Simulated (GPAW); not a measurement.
```
How BaTe absorbs and reflects light
1.0
     0.00000    3.41000    3.41000
     3.41000    0.00000    3.41000
     3.41000    3.41000    0.00000
Ba Te
1 1
Direct
  0.00000 0.00000 0.00000
  0.50000 0.50000 0.50000
# method: DFT, LDA, plane-wave PAW (GPAW data sets), scalar-relativistic, RPA, optical limit (and 2 further levels or steps)
# program: GPAW 26.7.0
# settings of one run: response mesh 16×16×16, line width 0.1 eV, local field cutoff 50 eV, cutoff 500 eV, RPA kernel
# cost: 3 runs, 5.9 min in all on 1 thread of Arm Neoverse V2, shared host (the runs of this entry)
# notes: The database entry behind the starting cell differs from later determinations by our own check (about 2.5 % short). Excitons and phonon-assisted transitions are missing; LDA gaps are as a rule too small, which pulls the onset down and ε∞ up. Distinct maxima of Im ε, read by a parabola through the highest points, lie at 4.30 eV (6.9), 4.95 eV (7.4), 5.38 eV (7.4) and 6.11 eV (7.0). Spin-orbit coupling is left out although heavy atoms are present.
# electronic dielectric constant ε∞, mean over x, y and z (by symmetry where fewer were run) (RPA): 6.24
# main peak of Im epsilon, first axis: 5.38 eV
# centre of weight of the strongest loss peak in the window, first axis: 11.2 eV
```

[Machine, clock and banner lines and Python warnings are left out of the logs.]

[Logs are printed without paths, hosts, clocks, repeated set-up lines and the standing remarks that a program may print on its own settings, such as how far it seeks lower states.]

[Hosts, paths, dates, database ids (printed as entryN), source tags and the programs' standing remarks are cut or masked in the printed files.]
